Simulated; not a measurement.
# VCl2O (model structure) sheet: optical absorption, part 2 of 2

A sheet has no bulk dielectric constant, so the results for VCl2O (model structure) are given per area. The cell was made here by substitution or stacking, whether or not such a phase is known.

DFT, PBE+U, plane-wave PAW, default files, scalar-relativistic, independent-particle optical response without local fields.

So far: The starting structure; Relaxation.

### Step 3. Ground state and bands

First the ground state: is it a metal or has it a gap?

This step: DFT, PBE+U, plane-wave PAW, default files, scalar-relativistic, ground state.

The cell differs from the one that the last finished run ended in (c 30.379 → 18.320 Å).

input.yaml reads:

```yaml
crystal:
  lattice:
    - [5.0447107702, 0.1002279413, 0.0]
    - [-2.5161561268, 2.4726759958, 0.0]
    - [0.0, 0.0, 18.32]
  atoms:
    - { symbol: V, position: [0.00022274, 0.5001259625, 0.5], spin: 2.0 }
    - { symbol: Cl, position: [0.0002227474, 0.0001257355, 0.4093658735] }
    - { symbol: Cl, position: [0.0002227326, 0.0001261895, 0.5906341265] }
    - { symbol: O, position: [0.50022274, 0.0001259625, 0.5] }
magnetization:
  spin_polarized: true
kpoints:
  mp_grid: { grid: [10, 10, 1] }
  band_path:
    path:
      - [0.0, 0.0, 0.0]
      - [-0.5, 0.0, 0.0]
      - [0.0, -0.5, 0.0]
      - [0.5, -0.5, 0.0]
      - [0.0, 0.0, 0.0]
      - [0.0, -0.5, 0.0]
    npoints: 12
scf:
  occupations: { method: fermi_dirac, width: 0.05 }
  n_extra_bands: 9
hamiltonian:
  xc: pbe
  pseudopotentials: { kind: paw }
  hubbard: [{ species: V, l: d, u_eff: 3.25 }]
output:
  forces: true
  stress: true
  populations: true
  write_bands: true
```

The run is started by

```console
> dft run input.yaml --threads 4 --pin off --max-ram 8192MiB --backend cpu --events-out ev --progress --plain --runs-dir out
```

Numbers of over 12 decimals in the logs are rounded to 6 here.

Output:

```text
Warning: the atoms were moved onto the symmetric positions of the space group found under crystal.symmetry.tolerance 1.0e-5 (fractional; no operation is sought that the atoms, as they stand in a round, miss by more than twice it, and no atom is moved by as much as it), and the run uses the moved positions. Before a round's move an operation carried an atom to 1.65e-6 Å from where it should land, the largest such dist [...]
Warning: 4 symmetry operations that the atoms keep within the bar at which the run's group was sought (crystal.symmetry.tolerance 1.0e-5, or twice it) were not taken beside the 4 unitary ones that the detection took (of a slab, those that keep its plane). If the more symmetric cell is meant, write the vectors of crystal.lattice to more decimals, or, with the positions in fractional coordinates, give it by lengths and [...]
[...]
Crystal: 4 atoms, lattice volume = 233.143 Å³
Basis set: ecut = 420 eV, 4543 PW (Γ), exchange–correlation on 72×48×250 points (8 copies of the dense FFT grid, shifted against one another)
Bands: 26, of which v1, the nominal top of the filled ones, is band 17 counted from 1 (16 counted from 0)
Symmetry: 4 space group operations
[...]
k-points: 52 of 100
[...]
Starting moments: Σ|m| = 2 μB on 1 of 4 sites
[...]
SCF iter   1: F=—  HF=-5642.273771 eV  |F-HF|=—  |Δ(HF+E_count)|=         —  Δρ=4.97e-2 (↑4.97e-2 ↓3.46e-2)  dr2=1.52e1  dr2_m=7.83e-1  M=1.000 μB ∫|m|=1.462 μB  β_m=0.30  ethr=3.10e-3  ⟨swp⟩=7.6  Hψ=14878  notcnv=0  defer=19
[...]
SCF iter  17: F=-5640.031657 eV  HF=-5640.031657 eV  |F-HF|=1.29e-8  |Δ(HF+E_count)|=   3.07e-9  Δρ=1.42e-6 (↑1.42e-6 ↓1.00e-6)  dr2=1.43e-8  dr2_m=1.23e-10  M=1.000 μB ∫|m|=1.475 μB  ethr=1.28e-10  ⟨swp⟩=2.7  Hψ=8463  notcnv=0
SCF 1 converged in 17 iterations: F = -5640.031657 eV  dr2 = 1.43e-8
[...]
NSCF: frozen V_eff on 61 k-points
SCF converged after 17 iterations
an eigenvalue changed by more than its tolerance at an iteration that met the thresholds in force, so the SCF went on 1 time: the last check found none over its tolerance
Magnetization: 1.0000 μB (17.0000 up, 16.0000 down)
Absolute magnetization: 1.4743 μB (∫|ρ↑−ρ↓|, with the PAW one-centre terms)
[...]
Per-site moments (μB) at R_I (Å): [(0.853584, 0.744029), (-0.031348, 0.999262), (-0.031348, 0.999262), (-0.132097, 0.744029)]
Free energy (F): -5640.031657 eV
[...]
Internal energy: -5640.031655 eV  (E = F + TS)
E sigma→0 (E₀):  -5640.031656 eV
Entropy (-TS):   -0.000003 eV (-0.001 meV/atom)
Fermi energy:    -3.394158 eV
[...]
--- Forces (eV/Å), atoms counted from 1 ---
  atom   1  V     -0.00000000     0.00000000     0.00000000
  atom   2  Cl     0.00000000    -0.00000000     0.00088298
  atom   3  Cl     0.00000000     0.00000000    -0.00088298
  atom   4  O      0.00000000     0.00000000     0.00000000
  max |Σ_I F_I| component: 1.08e-19 eV/Å
--- Stress (GPa, compression-positive) ---
        0.018762      -0.002863       0.000000
       -0.002862       0.019182       0.000000
        0.000000       0.000000      -0.001804
  P = ⅓ Tr σ = 0.0120 GPa (0.120 kbar)
--- Band table (eV; the first three rows and the last of 104) ---
  k-point 0 ↑: bands = [... 13 lower, -4.7958, -4.6333, -4.1441, -4.0119, -2.8500, -2.1985, -0.9532, -0.6410, ... 5 higher]
  k-point 1 ↑: bands = [... 13 lower, -5.0220, -4.4907, -4.1501, -4.1150, -2.4654, -2.1575, -0.7639, -0.5400, ... 5 higher]
  k-point 2 ↑: bands = [... 13 lower, -5.1062, -4.7100, -4.1693, -4.0668, -1.8325, -1.7823, -0.9057, 0.2542, ... 5 higher]
  k-point 51 ↓: bands = [... 13 lower, -4.7330, -4.6129, -4.1056, -1.8623, -1.3885, -0.4499, -0.0850, 0.4324, ... 5 higher]
Occupation matrices written to <dir>
--- Löwdin populations: 4 sites ---
  site symbol       q [e]    m [muB]
     0      V     11.7025     1.2396
     1     Cl      7.2906    -0.0404
     2     Cl      7.2906    -0.0404
     3      O      6.5897    -0.1710
  spilling = 0.003837 (of n_electrons = 33.000000)
```

Wall time 12 s (4 threads of Intel Xeon 6975P-C (Granite Rapids), shared host); peak memory 1 GiB.

The column dr2 measures how far the density is from self-consistency, as an energy; F and HF (Harris–Foulkes) agree once it is small.

Numbers from this step:

| Quantity | Value |
| --- | --- |
| free energy | -5640.0317 eV |
| Fermi energy | -3.394 eV |
| gap by band count | 0.9868 eV |
| magnetization | 1.000 μB |
| absolute magnetization | 1.474 μB |
| site moments | 0.8536, -0.03135, -0.03135, -0.1321 μB |
| electrons | 33 |
| symmetry operations | 4 |
| gap on the path | 0.9901 eV |

There is a gap, 0.99 eV on the path, so no carriers' term is needed.

Both spins together. Electronic bands along the path, in eV, zero at the Fermi level; v1 is the highest filled band, c1 the lowest empty one:

```csv
point,v4,v3,v2,v1,c1,c2,c3,c4
Γ,-0.91,-0.75,-0.69,-0.62,0.54,1.20,1.67,2.11
halfway,-1.42,-1.40,-0.76,-0.67,1.91,1.95,2.71,2.78
X,-1.57,-1.56,-1.08,-1.04,2.79,2.81,2.90,2.95
halfway,-1.52,-1.44,-1.40,-1.09,2.54,2.88,2.91,3.04
S,-1.94,-1.59,-1.02,-0.97,2.82,2.86,2.92,3.37
halfway,-1.39,-1.34,-0.70,-0.60,1.86,1.93,2.72,2.73
Y,-1.18,-1.01,-0.71,-0.66,0.44,1.14,1.53,2.01
halfway,-1.01,-0.99,-0.91,-0.73,0.88,0.90,1.84,1.85
Γ,-0.91,-0.75,-0.69,-0.62,0.54,1.20,1.67,2.11
halfway,-1.06,-0.93,-0.87,-0.82,1.88,1.93,2.50,2.73
S,-1.94,-1.59,-1.02,-0.97,2.82,2.86,2.92,3.37
```

### Step 4. Spectrum

The spectrum is a sum over vertical transitions between filled and empty bands at the fixed density, so many empty bands are needed.

This step: DFT, PBE+U, plane-wave PAW, default files, scalar-relativistic, independent-particle optical response without local fields.

input.yaml, the sections that differ from step 3:

```yaml
kpoints:
  mp_grid: { grid: [10, 10, 1] }
scf:
  occupations: { method: gaussian, width: 0.02 }
output:
  optics:
    e_range: [0, 10]
    de: 0.05
    sigma: 0.1
    nscf_kmesh: { grid: [18, 18, 1] }
    bands: { spectra_wanted_up_to: 10 }
# crystal, magnetization, hamiltonian: as in step 3
```

Output:

```text
[...]
Crystal: 4 atoms, lattice volume = 233.143 Å³
Basis set: ecut = 420 eV, 4543 PW (Γ)
Bands: 22, of which v1, the nominal top of the filled ones, is band 17 counted from 1 (16 counted from 0)
Symmetry: 4 space group operations
[...]
k-points: 52 of 100
[...]
Starting moments: Σ|m| = 2 μB on 1 of 4 sites
[...]
SCF iter   1: F=—  HF=-5642.263810 eV  |F-HF|=—  |Δ(HF+E_count)|=         —  Δρ=4.99e-2 (↑4.99e-2 ↓3.46e-2)  dr2=1.52e1  dr2_m=7.92e-1  M=1.000 μB ∫|m|=1.454 μB  β_m=0.30  ethr=3.10e-3  ⟨swp⟩=8.2  Hψ=12516  notcnv=0
[...]
SCF iter  20: F=-5640.031867 eV  HF=-5640.031867 eV  |F-HF|=1.09e-11  |Δ(HF+E_count)|=  1.82e-11  Δρ=2.73e-8 (↑2.73e-8 ↓2.50e-8)  dr2=5.22e-12  dr2_m=2.76e-13  M=1.000 μB ∫|m|=1.475 μB  ethr=1.00e-12  ⟨swp⟩=1.1  Hψ=4901  notcnv=0
SCF 1 converged in 20 iterations: F = -5640.031867 eV  dr2 = 5.22e-12
[...]
output.optics: what the bands over the 37 summed would add to eps1, eps2 and the energy-loss function is held between a lower and an upper bound (12 Lanczos steps). eps1, eps2 and their loss function (loss_summed_bands) are given on every row as the summed bands alone make them. Along an axis, on a row where the two bounds hold the loss function to about 1 % of the greater of itself and 0.5 % of |1/eps|, its cell (loss_completed) is given, with the completed eps1 and eps2 that it is formed of (a cell that is left empty reads nan in the table and null in the record). The two bounds hold it so along every axis on all 201 rows up to 10.000 eV. [rest of the remark cut]
SCF converged after 20 iterations
Magnetization: 1.0000 μB (17.0000 up, 16.0000 down)
Absolute magnetization: 1.4743 μB (∫|ρ↑−ρ↓|, with the PAW one-centre terms)
[...]
Per-site moments (μB) at R_I (Å): [(0.853575, 0.744029), (-0.031347, 0.999262), (-0.031347, 0.999262), (-0.132091, 0.744029)]
Free energy (F): -5640.031867 eV
[...]
Internal energy: -5640.031867 eV  (E = F + TS)
E sigma→0 (E₀):  -5640.031867 eV
Fermi energy:    -3.447183 eV
[...]
--- Band table (eV; the first three rows and the last of 104) ---
  k-point 0 ↑: bands = [... 13 lower, -4.7958, -4.6334, -4.1441, -4.0119, -2.8500, -2.1984, -0.9532, -0.6410, ... 1 higher]
  k-point 1 ↑: bands = [... 13 lower, -5.0220, -4.4907, -4.1501, -4.1150, -2.4654, -2.1575, -0.7639, -0.5400, ... 1 higher]
  k-point 2 ↑: bands = [... 13 lower, -5.1062, -4.7100, -4.1693, -4.0669, -1.8325, -1.7823, -0.9057, 0.2541, ... 1 higher]
  k-point 51 ↓: bands = [... 13 lower, -4.7330, -4.6129, -4.1056, -1.8623, -1.3885, -0.4499, -0.0850, 0.4324, ... 1 higher]
Occupation matrices written to <dir>
```

It took 2 min on 4 threads; peak memory 4 GiB; 7.1 min of CPU time.

This step gave:

```
magnetization                                         : 1.0000 μB
static polarisability along x                         : 3.705 Å
onset (0.5 % absorbance, or the direct gap if higher) : 1.160 eV
strongest absorbance peak                             : 4.287 eV
peak absorbance                                       : 8.937 %
least direct gap on the mesh                          : 1.103 eV
bands summed                                          : 37
spectra valid up to                                   : 13.48 eV
program's estimate of the k-sum error in Im epsilon   : 0.08 %
electrons in the f-sum                                : 16.60
```

The absorbance of the free sheet has structure finer than the step of the table below, so its rows give means over 0.5 eV, whole bins alone (the curve runs from 0 to 10 eV). Peaks (eV: height): E ∥ x 1.95: 5.30, 2.95: 6.68, 4.30: 8.92, 4.75: 8.08, 5.85: 7.23, 6.30: 6.83, 9.40: 4.13; E ∥ y 1.95: 5.45, 2.95: 6.86, 4.30: 8.75, 4.75: 7.91, 5.85: 7.17, 6.30: 6.81, 9.40: 4.11.

Absorbance of the free sheet against photon energy; means over each step:

```csv
photon energy (eV),E ∥ x (%),E ∥ y (%)
0.5,0,0
1.0,0.216,0.212
1.5,3.40,3.48
2.0,4.38,4.50
2.5,2.63,2.68
3.0,5.92,6.07
3.5,4.45,4.49
4.0,4.92,4.85
4.5,7.55,7.41
5.0,6.31,6.26
5.5,6.39,6.40
6.0,6.45,6.41
6.5,5.53,5.51
7.0,4.04,4.01
7.5,2.66,2.65
8.0,2.40,2.40
8.5,1.59,1.61
9.0,1.99,1.98
9.5,3.69,3.68
```

The Im polarisability per area by photon energy; read off at these points:

```csv
photon energy (eV),E ∥ x (Å),E ∥ y (Å)
0.750,0,0
1.000,0.0383,0.0366
1.250,1.58,1.59
1.500,4.15,4.26
1.750,4.15,4.27
1.900,4.59,4.73
2.000,4.20,4.32
2.250,1.84,1.88
2.500,1.44,1.46
2.750,2.55,2.62
2.950,3.82,3.93
3.000,3.72,3.83
3.250,2.78,2.82
3.500,2.05,2.07
3.750,1.64,1.64
4.000,1.56,1.54
4.250,3.58,3.50
4.300,3.59,3.51
4.500,2.39,2.35
4.750,2.91,2.85
5.000,1.90,1.89
5.250,1.92,1.94
5.500,1.96,1.97
5.750,1.98,1.97
5.850,2.10,2.08
6.000,1.65,1.63
6.250,1.84,1.83
6.500,1.34,1.34
6.750,1.10,1.09
7.000,0.944,0.935
7.250,0.754,0.749
7.500,0.540,0.538
7.750,0.518,0.515
8.000,0.491,0.489
8.250,0.370,0.372
8.500,0.299,0.302
8.750,0.252,0.254
9.000,0.304,0.303
9.250,0.588,0.582
9.500,0.675,0.673
9.750,0.544,0.544
10.000,0.588,0.587
```

Re polarisability per area against photon energy:

| photon energy (eV) | E ∥ x (Å) | E ∥ y (Å) |
| --- | --- | --- |
| 0.00 | 3.70 | 3.75 |
| 0.25 | 3.75 | 3.79 |
| 0.50 | 3.89 | 3.94 |
| 0.75 | 4.20 | 4.25 |
| 1.00 | 4.96 | 5.02 |
| 1.25 | 6.42 | 6.55 |
| 1.50 | 5.00 | 5.09 |
| 1.75 | 3.26 | 3.30 |
| 2.00 | 1.16 | 1.13 |
| 2.25 | 0.986 | 0.928 |
| 2.50 | 2.18 | 2.17 |
| 2.75 | 3.11 | 3.13 |
| 3.00 | 1.50 | 1.45 |
| 3.25 | 0.706 | 0.620 |
| 3.50 | 0.559 | 0.482 |
| 3.75 | 1.07 | 0.986 |
| 4.00 | 1.88 | 1.79 |
| 4.25 | 1.58 | 1.53 |
| 4.50 | 0.296 | 0.287 |
| 4.75 | 0.294 | 0.307 |
| 5.00 | -0.238 | -0.206 |
| 5.25 | 0.358 | 0.377 |
| 5.50 | 0.216 | 0.206 |
| 5.75 | 0.111 | 0.0951 |
| 6.00 | -0.342 | -0.339 |
| 6.25 | -0.208 | -0.200 |
| 6.50 | -0.571 | -0.575 |
| 6.75 | -0.435 | -0.437 |
| 7.00 | -0.355 | -0.350 |
| 7.25 | -0.381 | -0.375 |
| 7.50 | -0.170 | -0.165 |
| 7.75 | 0.00889 | 0.0108 |
| 8.00 | 0.0507 | 0.0569 |
| 8.25 | 0.108 | 0.113 |
| 8.50 | 0.301 | 0.302 |
| 8.75 | 0.469 | 0.468 |
| 9.00 | 0.799 | 0.792 |
| 9.25 | 0.866 | 0.866 |
| 9.50 | 0.684 | 0.688 |
| 9.75 | 0.806 | 0.808 |
| 10.00 | 1.01 | 1.00 |

### Step 5. Outcome

- gap on the path: 0.990 eV
- static polarisability along x: 3.70 Å
- onset (0.5 % absorbance, or the direct gap if higher): 1.16 eV
- strongest absorbance peak: 4.29 eV
- peak absorbance: 8.94 %

At this level (PBE+U, independent particles) the VCl2O sheet has a static in-plane polarisability of 3.70 Å and absorbs 2.6 % of green light at normal incidence (E ∥ x). In the base run the highest peak of the absorbance is 8.9 % of normally incident light, at 4.29 eV (E ∥ x, up to 10 eV). Excitons and phonon-assisted transitions are missing, and so are local fields. In the base run ε includes the program's bounded estimate of what the bands above those summed add. The magnetic state comes from one start and need not be the lowest. In the base run the cell is 18.3 Å high, and the in-plane polarisability is (ε − 1) times that height over 4π; a run in another cell uses its own height.

[Logs are printed without paths, hosts, clocks, repeated set-up lines and the standing remarks that a program may print on its own settings, such as how far it seeks lower states.]

[Hosts, paths, dates, database ids (printed as entryN), source tags and the programs' standing remarks are cut or masked in the printed files.]
